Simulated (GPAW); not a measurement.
## Angle-resolved view of the (001) face of hcp Tl (6-atom slab)

How far below the vacuum do the levels of the (001) face of hcp Tl (6-atom slab) lie, and where along the normal do they sit? Spin–orbit coupling is left out of the bands unless a step names it.

Program: GPAW 26.7.0. Level of theory: DFT, PBEsol, PAW datasets of GPAW, plane waves, scalar-relativistic. Results are calculated unless marked as measured.

### 1. Starting point

It takes space group P6_3/mmc (No. 194, hexagonal). Conventional cell: a = 3.456 Å, b = 3.456 Å, c = 5.525 Å, α = 90.00°, β = 90.00°, γ = 120.00°. Nearest to Tl lie 12 Tl at 3.41 to 3.46 Å.

Structure file:

```cif
data_structure
_symmetry_space_group_name_H-M 'P6_3/mmc'
_symmetry_Int_Tables_number 194
_cell_length_a 3.4560
_cell_length_b 3.4560
_cell_length_c 5.5250
_cell_angle_alpha 90.000
_cell_angle_beta 90.000
_cell_angle_gamma 120.000
_cell_volume 57.15
loop_
_atom_site_label
_atom_site_type_symbol
_atom_site_symmetry_multiplicity
_atom_site_Wyckoff_symbol
_atom_site_fract_x
_atom_site_fract_y
_atom_site_fract_z
_atom_site_occupancy
Tl1 Tl 2 c 0.66667 0.33333 0.75000 1
```

### 2. The crystal that the slab is cut from

The crystal itself, as given and without relaxation, is the reference for what the surface changes.

run.py reads:

```python
import json
import numpy as np
from ase import Atoms
from ase.parallel import paropen
from gpaw import GPAW, PW, FermiDirac, Mixer, MixerDif, setup_paths

setup_paths.insert(0, '.')
atoms = Atoms(['Tl', 'Tl'],
              cell=[[3.456, 0.0, 0.0], [-1.728, 2.992984, 0.0], [0.0, 0.0, 5.525]],
              scaled_positions=[[0.666667, 0.333333, 0.75], [0.333333, 0.666667, 0.25]],
              pbc=(True, True, True))
params = dict(mode=PW(420),
              xc='PBEsol',
              kpts={'size': (12, 12, 8), 'gamma': True},
              occupations=FermiDirac(0.05),
              nbands=-12,
              maxiter=200,
              txt='gs.txt')
atoms.calc = calc = GPAW(**params)
atoms.get_potential_energy()
ef = calc.get_fermi_level()
nk, ns = len(calc.get_ibz_k_points()), calc.get_number_of_spins()
out = dict(free=atoms.get_potential_energy(force_consistent=True), ef=ef, nel=calc.get_number_of_electrons(), cell=atoms.cell[:], frac=atoms.get_scaled_positions(wrap=False),
           eig=[[calc.get_eigenvalues(k, s) for k in range(nk)] for s in range(ns)], forces=atoms.get_forces(apply_constraint=False))
out['site_potential'] = calc.get_atomic_electrostatic_potentials()
dense = calc.fixed_density(kpts={'size': (18, 18, 8), 'gamma': True}, txt='dos.txt')
out['eig_dense'] = [[dense.get_eigenvalues(k, s) for k in range(len(dense.get_ibz_k_points()))] for s in range(ns)]
dos = dense.dos(shift_fermi_level=False)
e = ef + np.arange(-30, 12, 0.05)
out['e'], out['dos'] = e - ef, dos.raw_dos(e, width=0.1)
with paropen('out.json', 'w') as f:
    json.dump(out, f, default=lambda a: a.tolist())
```

Command:

```console
> gpaw-setup -f PBEsol Tl > setup.log
> OMP_NUM_THREADS=1 mpirun -n 4 gpaw python run.py > run.log
```

Numbers of over 12 decimals in the logs are rounded to 6 here.

Output:

```text
__  _  _
 | _ |_)|_||  |
 |__||  | ||/\| - 26.7.0

units:  Angstrom and eV
cores:  4
OpenMP: True

Versions:

Paths:

Git-hashes:

OMP_NUM_THREADS: 1

Environment variables:
  GPAW_CPUPY:          False
  GPAW_DEBUG:          False
  GPAW_MPI_BACKEND:    cgpaw
  GPAW_MPI_OPTIONS:    None
  GPAW_NO_C_EXTENSION: False
  GPAW_NO_GPU_MPI:     False
  GPAW_TRACE:          False
  GPAW_USE_GPUS:       False

Input parameters:
  mode=PW(ecut=420.0),
  kpts=MonkhorstPack(size=(12, 12, 8), gamma=True),
  maxiter=200,
  nbands=-12,
  occupations=Occupations(name='fermi-dirac', width=0.05, fixmagmom=False),
  xc=XC(name='PBEsol')

Diagonalizing LCAO Hamiltonian
Converting LCAO to pw mode

           Tl

        Tl

Atoms  # Å, Bohr magnetons
|   | symbol |         x |        y |        z |    initial magnetic moments |
|---|--------|-----------|----------|----------|-----------------------------|
| 0 |     Tl |  1.728002 | 0.997660 | 4.143750 | ( 0.0000,  0.0000,  0.0000) |
| 1 |     Tl | -0.000002 | 1.995324 | 1.381250 | ( 0.0000,  0.0000,  0.0000) |

Unit cell  # Å
| periodic |         x |        y |        z |  lengths |     angles |
|----------|-----------|----------|----------|----------|------------|
|      yes |  3.456000 | 0.000000 | 0.000000 | 3.456000 |  90.000000 |
|      yes | -1.728000 | 2.992984 | 0.000000 | 3.456000 |  90.000000 |
|      yes |  0.000000 | 0.000000 | 5.525000 | 5.525000 | 119.999998 |

Number of symmetries: 2
Symmetry operations  # r_c * U_cc + t_c -> r_c
|   | kind |            matrix            |
|---|------|------------------------------|
| 0 |  E   |  1, 0, 0,  0, 1, 0,  0, 0, 1 |
| 1 |  i   | -1, 0, 0,  0,-1, 0,  0, 0,-1 |

BZ-sampling:
  Number of BZ points: 1152
  Number of IBZ points: 580

  Monkhorst-Pack size: [12, 12, 8]
  Monkhorst-Pack shift: [0.041667, 0.041667, 0.0625]

K-points  # in reciprocal-cell coordinates
|     |                                coordinates |     weight |
|-----|--------------------------------------------|------------|
|   0 | ( -0.00000000,  -0.00000000,   0.00000000) | 0.00086806 |
|   1 | ( -0.00000000,  -0.00000000,   0.12500000) | 0.00173611 |
|   2 | ( -0.00000000,  -0.00000000,   0.25000000) | 0.00173611 |
|   3 | ( -0.00000000,  -0.00000000,   0.37500000) | 0.00173611 |
|   4 | ( -0.00000000,  -0.00000000,   0.50000000) | 0.00086806 |
|   5 | ( -0.00000000,   0.08333333,  -0.37500000) | 0.00173611 |
|   6 | ( -0.00000000,   0.08333333,  -0.25000000) | 0.00173611 |
|   7 | ( -0.00000000,   0.08333333,  -0.12500000) | 0.00173611 |
|   8 | ( -0.00000000,   0.08333333,   0.00000000) | 0.00173611 |
|   9 | ( -0.00000000,   0.08333333,   0.12500000) | 0.00173611 |
| ... |                                            |            |
| 579 | (  0.50000000,   0.50000000,   0.50000000) | 0.00086806 |

Plane wave coefficients: 1132
Cutoff: 420.0 eV

Spin-components: 1 (collinear spins)
Bands:           25
Projectors:      12
Spin-degeneracy: 2
Datatype:        complex128

  Storage: CPU
  Wave functions: 256_360_000 bytes (64_090_000 per core)
  Projectors: 174_324_800 bytes (43_581_200 per core)

Parallelization:
  kpt:    4
  domain: 1
  band:   1

Density:
  Valence electrons: 26.0
  Components: 1
  Grid points: [18 18 27]
  Charge: 0.0  # |e|

Potential:
  Grid points: [18 18 27]

species:
  Tl:
    name:    Thallium
    Z:       81.0
    valence: 13
    core:    68
    charge:  0.0  # [|e|]
    compensation charges:
      type: gauss
      rc: 0.38  # [Å]
      lmax: 2
    cutoffs:
      filter: 2.11  # [Å]
      core: 2.55  # [Å]
    projectors
    | kind |    occ | energy [eV] | rcut [Å] |
    |------|--------|-------------|----------|
    |   6s |  2.000 |      -9.544 |    1.212 |
    |   6p |  1.000 |      -2.370 |    1.270 |
    |   5d | 10.000 |     -15.510 |    1.191 |
    |    s |        |      17.668 |    1.212 |
    |    p |        |      24.841 |    1.270 |
    |    d |        |      11.702 |    1.191 |

    Using partial waves for Tl as LCAO basis

Reference energy: -1099792.996376  # eV

eigensolver:
  PPCG
  Converge bands: occupied
  niter=2

density mixing:
  MSR1-Mixer
  Pratt-step length: 0.05
  Maximum mixing coefficient: 0.75
  Old densities: 10
  SVD Regularization: 0.005
  Good broyden scale: 1.0
  Trust region scale: 1.0
  Backstep threshold: 4.0
  History deletion threshold: 6.0
  Fourier metric: weight=20.0, sigma=0.015

occupation numbers:
  Fermi-Dirac:
    width: 0.0500  # eV

poisson solver:
  ecut: 3360.0  # eV

xc functional:
  name: PBEsol with 2 nearest neighbor stencil

Initialization done in: 1.899 s

convergence criteria:
- Maximum [total energy] change in last 3 cyles: 0.0005 eV / valence electron
- Maximum integral of absolute [dens]ity change: 0.0001 electrons / valence electron
- Maximum integral of absolute [eigenst]ate change: 4e-08 eV^2 / valence electron
maximum number of iterations: 200

SCF iterations
|iter     |     time |      energy | eigst |  dens |
|---------|----------|-------------|-------|-------|
|iter:   1|       0s |   -5.768398 | -0.66 |       |
|iter:   2|       4s |   -5.754142 | -2.62 | -1.57 |
|iter:   3|       8s |   -5.676680 | -2.32 | -1.61 |
|iter:   4|      12s |   -5.676592 | -4.29 | -2.14 |
|iter:   5|      16s |   -5.676863c| -4.34 | -2.47 |
|iter:   6|      20s |   -5.676874c| -6.12 | -3.91 |
|iter:   7|      24s |   -5.676876c| -6.76 | -4.26c|
|iter:   8|      27s |   -5.676876c| -7.61c| -4.89c|

Converged in 8 steps
SCF loop duration: 31.060 s (3.882 s/step)
Energy contributions relative to reference atoms: (reference = -1099792.996376)

Energy contributions:
  Kinetic:           7.721186
  Coulomb:          -7.055492
  Zero:              0.325213
  External:          0.000000
  Xc:               -6.664319
  Entropy:          -0.006927
  Spinorbit:         0.000000
  ----------------------------
  Free energy:      -5.680340
  Extrapolated:     -5.676876

dipole moment: (0.000001, 0.000003, 0.000005)  # |e|*Ang

Fermi level: 7.092
Eigenvalues  # (at kpt = [-0.000, -0.000, 0.000])
| band index |      eig [eV] | occ [0-2] |
|------------|---------------|-----------|
|          0 |        -4.655 |     2.000 |
|        ... |               |           |
|          5 |        -4.345 |     2.000 |
|          6 |        -4.282 |     2.000 |
|          7 |        -4.282 |     2.000 |
|          8 |        -3.941 |     2.000 |
|          9 |        -3.941 |     2.000 |
|         10 |        -2.944 |     2.000 |
|         11 |         2.030 |     2.000 |
|         12 |         4.186 |     2.000 |
|         13 |        15.009 |     0.000 |
|         14 |        15.009 |     0.000 |
|         15 |        17.087 |     0.000 |
|         16 |        17.087 |     0.000 |
|         17 |        17.383 |     0.000 |
|         18 |        17.909 |     0.000 |
|         19 |        17.961 |     0.000 |
|         20 |        20.097 |     0.000 |
|        ... |               |           |
|         24 |        21.997 |     0.000 |

No gap
No difference between direct/indirect transitions

Forces  # eV/Ang
|        x |        y |        z |
|----------|----------|----------|
| -0.00000 | -0.00000 |  0.00036 |  # Tl   0
|  0.00000 |  0.00000 | -0.00036 |  # Tl   1

Force computation time: 0.168  # s

timing:  # [seconds]
  Total:  86.518  # ━━━━━━━━━━━━━━━━━━━━━━━━━━━━━━━━━━━━━━━━━━━━━━━━━━━━━━━━━
  Init:    1.659  # ━
  SCF:    31.060  # ━━━━━━━━━━━━━━━━━━━━╸
  Forces:  0.168  #

Max RSS: 503.008  # MiB
```

The job ended after 88 s (4 MPI ranks of Intel Xeon 6975P-C (Granite Rapids), shared host).

This step gave:

* free energy: -5.680 eV
* Fermi energy: 7.092 eV
* DOS at the Fermi level: 0.919 states/eV/cell

The DOS has structure finer than the step of the table below, so its rows give means over 1 eV, whole bins alone (the curve runs from -13.1 to 7.95 eV). Peaks (eV: height): -11.6: 26.5, -11.1: 25.2.

The DOS by E, zero at the Fermi level; means over each step:

| E (eV) | DOS (states/eV/cell) |
| --- | --- |
| -12 | 6.69 |
| -11 | 13.3 |
| -10 | 0.0859 |
| -9 | 0.305 |
| -8 | 0.451 |
| -7 | 0.558 |
| -6 | 0.774 |
| -5 | 0.843 |
| -4 | 0.978 |
| -3 | 0.0305 |
| -2 | 0.437 |
| -1 | 1.10 |
| 0 | 0.914 |
| 1 | 0.948 |
| 2 | 1.06 |
| 3 | 1.07 |
| 4 | 1.22 |
| 5 | 1.26 |
| 6 | 1.29 |
| 7 | 1.40 |

(Continued in part 2 of 4.)

[Logs are printed without paths, hosts, clocks, repeated set-up lines and the standing remarks that a program may print on its own settings, such as how far it seeks lower states.]

[Hosts, paths, dates, database ids (printed as entryN), source tags and the programs' standing remarks are cut or masked in the printed files.]

[Maps of the electrostatic potential energy from the unnamed code leave out the sawtooth potential of an applied field or a dipole correction, so their vacuum need not be flat; work functions include it.]
